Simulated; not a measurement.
# V_S (0) in a 54-atom cell of ZnS (F-43m), part 2 of 2

Wanted: the geometry of V_S at charge 0 in ZnS (F-43m), and the states that it brings. We take a cell of 54 host atoms with 1 S taken out.

Plane-wave PAW DFT, r2SCAN; relaxation and single points of a defect supercell.

So far: Starting point; Geometry, r2SCAN.

### 3. Single point on the relaxed structure

Level of this step: plane-wave PAW DFT, r2SCAN; single point of a neutral defect supercell on the structure relaxed with r2SCAN; PAW set soft_1.

Defect states can disperse in a cell of this size, so the energy is taken again at a 2×2×2 shifted mesh, on the relaxed structure. This run also reports how far each state near the gap is spread.

The sampling is now a 2×2×2 shifted mesh.

File q0.point/input.yaml:

```yaml
crystal:
  checkpoint: "../q0.relax.run"
  host: checkpoint
basis:
  ecutwfc: 500
  xc_grid: 2
hamiltonian:
  xc: r2scan
  pseudopotentials: { kind: paw, paw: { folder: soft_1 } }
kpoints:
  mp_grid: { grid: [2, 2, 2], shift: [0.5, 0.5, 0.5] }
scf:
  occupations: { method: fermi_dirac, width: 0.01 }
  max_iter: 80
output:
  forces: true
  eigenvalues: true
  charged_corrections:
    epsilon: 6.09
    static_epsilon: 9.21
    defect_position: [0.25, 0.583333, 0.583333]
  eigenstates: { localisation: true }
  populations: true
  band_densities: [{ bands: [v1, v1] }, { bands: [c1, c1] }]
  write_density: true
  write_potential: true
  volumetric_format: npy
checkpoint:
  read: "../q0.relax.run"
  write: "../q0.point.run"
  compress: false
  write_wavefunctions: false
  write_every: 100000
```

Run with:

```console
dft run input.yaml --threads 4 --pin off --max-ram 15073MiB --backend cpu --events-out ev --progress --plain --runs-dir out
```

Numbers of over 12 decimals in the logs are rounded to 6 here.

Log:

```text
[...]
crystal.checkpoint: the structure is that of <dir>, a `relax` run, at its step 8: its result, under r2scan at a charge of 0 e; 53 atoms read, 0 with a starting moment; crystal.structure_sha256 for this input is
[...]
Crystal: 53 atoms, lattice volume = 964.858 Å³
Basis set: ecut = 500 eV, 24357 PW (Γ), exchange–correlation on 162×162×162 points (8 copies of the dense FFT grid, shifted against one another)
Bands: 293, of which v1, the nominal top of the filled ones, is band 240 counted from 1 (239 counted from 0)
Symmetry: 1 space group operations
[...]
k-points: 4 of 8 (time reversal used)
[...]
Stability of the state it starts from, as read at its close in the unpolarized treatment: not read negative (Ritz values of 1 − χ₀K, real part plus size of imaginary part, from 0.94 to 1.0, by its mixing steps under no symmetry)
[...]
SCF iter   8: F=-113392.018460 eV  HF=-113392.018460 eV  |F-HF|=1.16e-7  |Δ(HF+E_count)|=   7.07e-9  Δρ=3.98e-6  dr2=8.90e-8  dr2_τ=9.53e-10  ethr=2.08e-11  ⟨swp⟩=22.0  Hψ=13881  notcnv=0
SCF 1 converged in 8 iterations: F = -113392.018460 eV  dr2 = 8.90e-8
[...]
SCF converged after 8 iterations
Free energy (F): -113392.018460 eV
[...]
Internal energy: -113392.018460 eV  (E = F + TS)
E sigma→0 (E₀):  -113392.018460 eV
Fermi energy:    7.741021 eV
[...]
--- Forces (eV/Å), atoms counted from 1 ---
  atom   1  Zn     0.02922059     0.02492263     0.02486662
  atom   2  S     -0.03190347    -0.02912308    -0.02621316
  [... 1 atom left out ...]
  atom   4  S     -0.02474557    -0.05135322    -0.02208402
  [... 3 atoms left out ...]
  atom   8  S     -0.02239609    -0.02198935    -0.05039970
  [... 2 atoms left out ...]
  atom  11  S     -0.02269130    -0.02356768    -0.00576974
  [... 3 atoms left out ...]
  atom  15  S     -0.02581386    -0.00367191    -0.02383419
  atom  16  Zn    -0.02885372     0.04970245     0.04970848
  [... 10 atoms left out ...]
  atom  27  S     -0.00236969    -0.02607115    -0.02513612
  atom  28  Zn     0.05003547    -0.02879348     0.05013877
  [... 3 atoms left out ...]
  atom  32  Zn     0.04983178     0.05006325    -0.02690937
  [... 1 atom left out ...]
  atom  34  Zn    -0.02893538    -0.02924226    -0.02960064
  [... 10 atoms left out ...]
  atom  45  S     -0.05101971    -0.02493977    -0.02403931
  [... 8 atoms left out ...]
  max |Σ_I F_I| component: 1.03e-3 eV/Å
--- Band table (eV) ---
[...]
[... further k-points left out ...]
--- Löwdin populations: 53 sites ---
  site symbol       q [e]
     0     Zn     10.6563
     1      S      7.1338
  [... 1 atom left out ...]
     3      S      7.1416
  [... 3 atoms left out ...]
     7      S      7.1416
  [... 2 atoms left out ...]
    10      S      7.1424
  [... 3 atoms left out ...]
    14      S      7.1424
    15     Zn     10.8806
  [... 10 atoms left out ...]
    26      S      7.1424
    27     Zn     10.8805
  [... 3 atoms left out ...]
    31     Zn     10.8812
  [... 1 atom left out ...]
    33     Zn     10.8992
  [... 10 atoms left out ...]
    44      S      7.1417
  [... 8 atoms left out ...]
  spilling = 0.011701 (of n_electrons = 480.000000)
--- Band densities, each state counted as filled ---
  window                                       electrons  max residual (eV)  cut levels
  bands: [v1, v1]                               2.000000             2.4e-9           1
  bands: [c1, c1]                               2.000000             3.4e-4           0
```

The job ended after 2.5 min (4 threads of Arm Neoverse V2, shared host; peak memory 6.2 GiB).

Reading the cycles: dr2 is the Hartree energy of the density residual (eV), the measure of convergence; HF is the Harris–Foulkes estimate of the energy, which meets the free energy F at convergence.

Under r2SCAN at a 2×2×2 shifted mesh the largest force component on this structure is 0.05 eV/Å.

States next to the filling edge at the first k-point, on the run's own zero (eigenstates.tsv). The participation number counts the atoms that a state is spread over, of 53; bands count from 0.

```
spin  band  energy (eV)  occupation  participation  largest share on  share
both   234        5.891        2.00           34.8               S13   0.04
both   235        6.079        2.00           37.4               S47   0.04
both   236        6.079        2.00           37.4               S51   0.05
both   237        6.105        2.00           45.1               S35   0.03
both   238        6.510        2.00           36.4               S49   0.04
both   239        6.510        2.00           36.4               S41   0.04
both   240        9.321        0.00            9.9              Zn34   0.25
both   241        9.783        0.00            9.2              Zn28   0.21
both   242        9.784        0.00            9.2              Zn32   0.24
both   243       10.420        0.00           49.6               Zn9   0.03
both   244       10.675        0.00           46.2              Zn32   0.05
```

Under r2SCAN at the first k-point of a 2×2×2 shifted mesh, the highest filled state is spread over 36 of 53 atoms, and the lowest empty one, 2.81 eV above it, is spread over 10 of 53 atoms.

Löwdin populations of the atoms near the centre, and their excess over far atoms of the same element, which can also hold differences between inequivalent host sites (the log counts sites from 0):

```
atom  distance from the centre (Å)  electrons  excess
Zn34                          1.83     10.899   0.241
Zn32                          1.86     10.881   0.223
Zn28                          1.86     10.881   0.222
Zn16                          1.86     10.881   0.222
  S4                          3.60      7.142   0.001
  S8                          3.60      7.142   0.001
 S45                          3.60      7.142   0.001
 S27                          3.61      7.142   0.002
```

Smooth density of the highest filled band in the ac plane at fractional y = 0.583, through the centre, with atoms of S within 0.45 Å of it.

Ten steps, logarithmic in the rise over the least value, from '_' (0.00 × 1e-2 Å⁻³) to '@' (1.13 × 1e-2 Å⁻³), each cell a mean:
```
----==++##@@@@##====--::::==**%%@@@@%%**==::----==**########**
++--::==##@@@@##++##**==..::++##%%##++####++::..--**####++####
##++::::==**##++**@@@@##==..::++****##@@@@##++::::==**##****%%
##++--....::--==##@@@@##++::__::==**%%@@@@%%**--..::==**##%%%%
**++==::......::++####**++::____..--++######++--____..--++****
======--::......::--====--..::::::..::--====--::..::--::::--==
::--------::......::::::::--++****++--..--++--::--++****==::..
..==++==--::......::==--::==**%%@@%%**----++++--==##%%@@%%**--
::::--==--::..____..::--::--**%%@@@@%%++::::--::--**%%@@@@##++
==::::::::..________......::==++##**++++--......::--++**++++++
##++--....________............::==**%%@@##++::____..::==##%%%%
%%**==..________..::::::::......==##@@@@@@**==..____::++##@@@@
##**==..____....::------::::..__::==**####**==::______::++####
++==--::::::::::::--++--------::....--==++++==::::::....::==++
**++====++++==--::::====--==++++==--::::++**==--==++++==::::==
****++++##%%%%**--::....::==**######**==--****==++##%%##**==--
----==++##@@@@##==++==::..--**##%%######++----==++%%@@@@%%**++
++::::==**%%@@##++%%%%++--::==####++++####==::::==**%%%%++**##
##++::..--++**==##@@@@##++::::++##########++--..::--++**##%%@@
%%**--..__..::--**%%@@##++--..::++**####**++--..__..--++##@@@@
##++--..______..--++****==::____::--++++++==::..______::++**##
++==--::....____..::----::..::::::..::------::______....::--==
**++--======--....::++==----++**++==::..==**==::::::----::::--
****++++####**==::..==++====**%%%%##**----****----==++**++==--
```
Columns run along a (11.1 Å), rows up along c (11.1 Å). Atoms in or near the plane, at fractional coordinates: S at (0.25, 0.26), S at (0.25, 0.91), S at (0.57, 0.26), S at (0.57, 0.59), S at (0.58, 0.92), S at (0.92, 0.25), S at (0.92, 0.59), S at (0.92, 0.91).

Smooth density of the lowest empty band in the ac plane at fractional y = 0.583, through the centre, with atoms of S within 0.45 Å of it.

Ten steps, logarithmic in the rise over the least value, from '_' (0.01 × 1e-2 Å⁻³) to '@' (4.01 × 1e-2 Å⁻³), each cell a mean:
```
________..::==****++++==----..__..::::....--==++++++++==::::::
::______::==++==++++==::::::....::::::::....::::::..::----==++
--____....==**##****++--______..--==::::::..______..==####**++
..::--==--::--**####**==::______::::::........____..--**####++
--++******++++========--::..______............______::--====::
**##%%%%%%########**++--..__________..::------::____........--
##%%@@@@@@%%%%%%%%%%##**==::::--::..::--========::__::--::::==
**##%%@@@@@@%%%%@@%%####**==--++**==--==++++++++==::--****==--
++##%%@@@@@@####%%%%%%%%##**--**##**++++++********++++++####==
==++%%@@@@%%##++++##%%@@%%##==++##**==******************++**##
++--**##%%%%##****##%%%%%%##++--****++++****++++++++****++==**
==::==++####%%%%%%%%@@%%%%##**==--++++----================--==
....::==++**##%%@@@@@@@@@@%%**++::..::::..::------------::....
____..::--++**##@@@@@@@@@@%%##++--..________..::::::........__
________..::--++######%%%%%%**==..____________......__________
________..--++====++****##**==..::----..________________....__
..______..--++**##**--====--..==**++++--..________..::..::::::
..__....::--====**##**--..__--**%%**--::........____::::..::::
____....::==++**++****++--..::++####========--::..____::::::..
____..::--==++****++==--::....::====--==****++==--::____..::..
____..::--==++++**++==::____________..==**##****++==::..____..
__....::--==++++****++==--..________::==**######**++==::..____
____..::--==++++****++++==--....____..==++**######**++--::____
________..--++******++====--::........::==++**####****==::____
```
Columns run along a (11.1 Å), rows up along c (11.1 Å). Atoms in or near the plane, at fractional coordinates: S at (0.25, 0.26), S at (0.25, 0.91), S at (0.57, 0.26), S at (0.57, 0.59), S at (0.58, 0.92), S at (0.92, 0.25), S at (0.92, 0.59), S at (0.92, 0.91).

Electrostatic potential energy in the ac plane at fractional y = 0.583, through the centre, with atoms of S within 0.45 Å of it. With pseudopotentials it is smooth inside the atoms' cores, unlike the true potential.

Ten even steps from '_' (-34 eV) to '@' (11 eV), each cell a mean:
```
%%**##%%%%++....==##%%##**%%%%**..__..++%%##**##%%%%==....==##
%%@@@@@@%%++______::##@@@@@@@@##..__..__++%%@@@@@@%%==__..__--
**@@@@@@@@%%--__..__==%%@@@@@@@@++..____::%%@@@@@@@@##::______
**%%@@@@@@@@%%++::..++%%@@@@@@@@@@##==--==%%@@@@@@@@@@%%==::::
%%@@@@@@@@@@@@@@%%##%%@@@@@@@@@@@@@@%%%%%%%%@@@@@@@@@@@@@@%%##
%%%%%%@@@@@@@@@@%%%%%%@@@@@@@@@@@@@@@@%%##%%@@@@@@@@@@@@@@@@%%
++--==##@@@@@@%%**==--**%%@@@@@@@@@@@@%%++==**%%@@@@@@@@@@@@%%
**::__--##@@@@@@##--__..++%%%%##**##%%%%**====**%%%%##**##%%%%
%%++----**@@@@@@@@**--::==%%%%++____::**%%##**##%%%%==____::##
##%%%%##%%@@@@@@@@@@%%####%%%%**__......**%%@@@@@@%%++__..__..
++%%@@@@@@@@@@@@@@@@@@@@@@@@@@%%==______==%%@@@@@@@@%%==______
**%%@@@@@@@@@@@@@@@@@@@@@@@@@@@@%%**==--**%%@@@@@@@@@@%%**==--
%%@@@@@@@@@@@@@@%%****%%@@@@@@@@@@@@%%%%%%@@@@@@@@@@@@@@@@%%%%
##%%@@@@@@@@@@@@##--..--##@@@@@@@@@@@@%%####%%@@@@@@@@@@@@%%##
====##@@@@@@@@@@%%++....==%%@@@@@@@@@@%%++==**%%@@@@@@@@@@%%**
==--++%%%%##++**##%%**==++%%%%##++**##%%**====**%%%%##**##%%##
%%**##%%%%++____..++%%%%%%%%%%++____..++%%##**##%%##--__..==##
%%@@@@@@@@**__....__**@@@@@@@@**__....__**%%@@@@@@%%--__..__--
**@@@@@@@@@@++..____--%%@@@@@@@@++..____==%%@@@@@@@@##::______
##@@@@@@@@@@@@##++==**%%@@@@@@@@@@##====**%%@@@@@@@@@@%%++----
%%@@@@@@@@@@@@@@%%%%%%@@@@@@@@@@@@@@@@%%%%@@@@@@@@@@@@@@@@%%%%
##%%@@@@@@@@@@@@@@%%##%%@@@@@@@@@@@@@@%%####%%@@@@@@@@@@@@%%##
==++##@@@@@@@@@@%%##====##%%@@@@@@@@@@%%++==++%%@@@@@@@@@@%%**
==--++%%@@%%%%%%%%%%++--==##%%%%####%%%%**====**%%%%%%##%%%%##
```
Columns run along a (11.1 Å; values clipped at the 3rd and 97th percentile), rows up along c (11.1 Å). Atoms in or near the plane, at fractional coordinates: S at (0.25, 0.26), S at (0.25, 0.91), S at (0.57, 0.26), S at (0.57, 0.59), S at (0.58, 0.92), S at (0.92, 0.25), S at (0.92, 0.59), S at (0.92, 0.91).

From the caveats of place-levels on the r2SCAN run of this state at a 2×2×2 shifted mesh, each cut to its opening words:

- charge 0: its alignment with the host at atomic sites is doubtful: the mean over the far sites moves by -0.0904 eV from their farther parts to their nearer, more than [...]

### 4. What came out

```yaml
charge: 0
total_moment: none, the run has no spin polarisation
energy_gained_in_the_first_finished_relaxation_of_this_state_as_set_up: 1.82 eV, from the randomly displaced start
largest_displacement_from_the_ideal_sites: 0.44 Å
atoms_nearest_to_the_centre: Zn 1.83, Zn 1.86, Zn 1.86, Zn 1.86, S 3.60, S 3.60, S 3.60, S 3.61, S 3.61, S 3.61, S 3.61, S 3.61, S 3.62, S 3.62 Å
highest_filled_state_at_the_first_k_point: spread over 36 of 53 atoms
lowest_empty_state_at_the_first_k_point: 2.81 eV above it, spread over 10 of 53 atoms
```

What this shows: At charge 0 the cell relaxes by 1.82 eV from its start (a figure that depends in part on that start) in its first finished relaxation; after the last one (r2SCAN) atoms stand up to 0.44 Å from the ideal sites; at the first k-point the highest filled state is spread over 36 of 53 atoms and the lowest empty one lies 2.81 eV above it. place-levels (r2SCAN) holds charge 0 at 0 μB, and puts (+1/0) at -0.19 eV (no change of the lowest state) and (0/−1) at 2.30 eV above the valence top, with a gap of 3.13 eV. The energy fell by 1.821 eV from the randomly displaced start; against the sites as typed, Zn34 ends farthest off, by 0.44 Å, once the mean shift is taken out. Limits: r2SCAN makes the gap too small and tends to spread out bound carriers.

[Logs are printed without paths, hosts, clocks, repeated set-up lines and the standing remarks that a program may print on its own settings, such as how far it seeks lower states.]

[Hosts, paths, dates, database ids (printed as entryN), source tags and the programs' standing remarks are cut or masked in the printed files.]

[A defect's name tells the site on which it was built; relaxed atoms can leave that site.]

[For some hosts the program warned that the k-mesh of the response run may be too coarse for force constants and the static dielectric constant; such warnings are not shown here.]
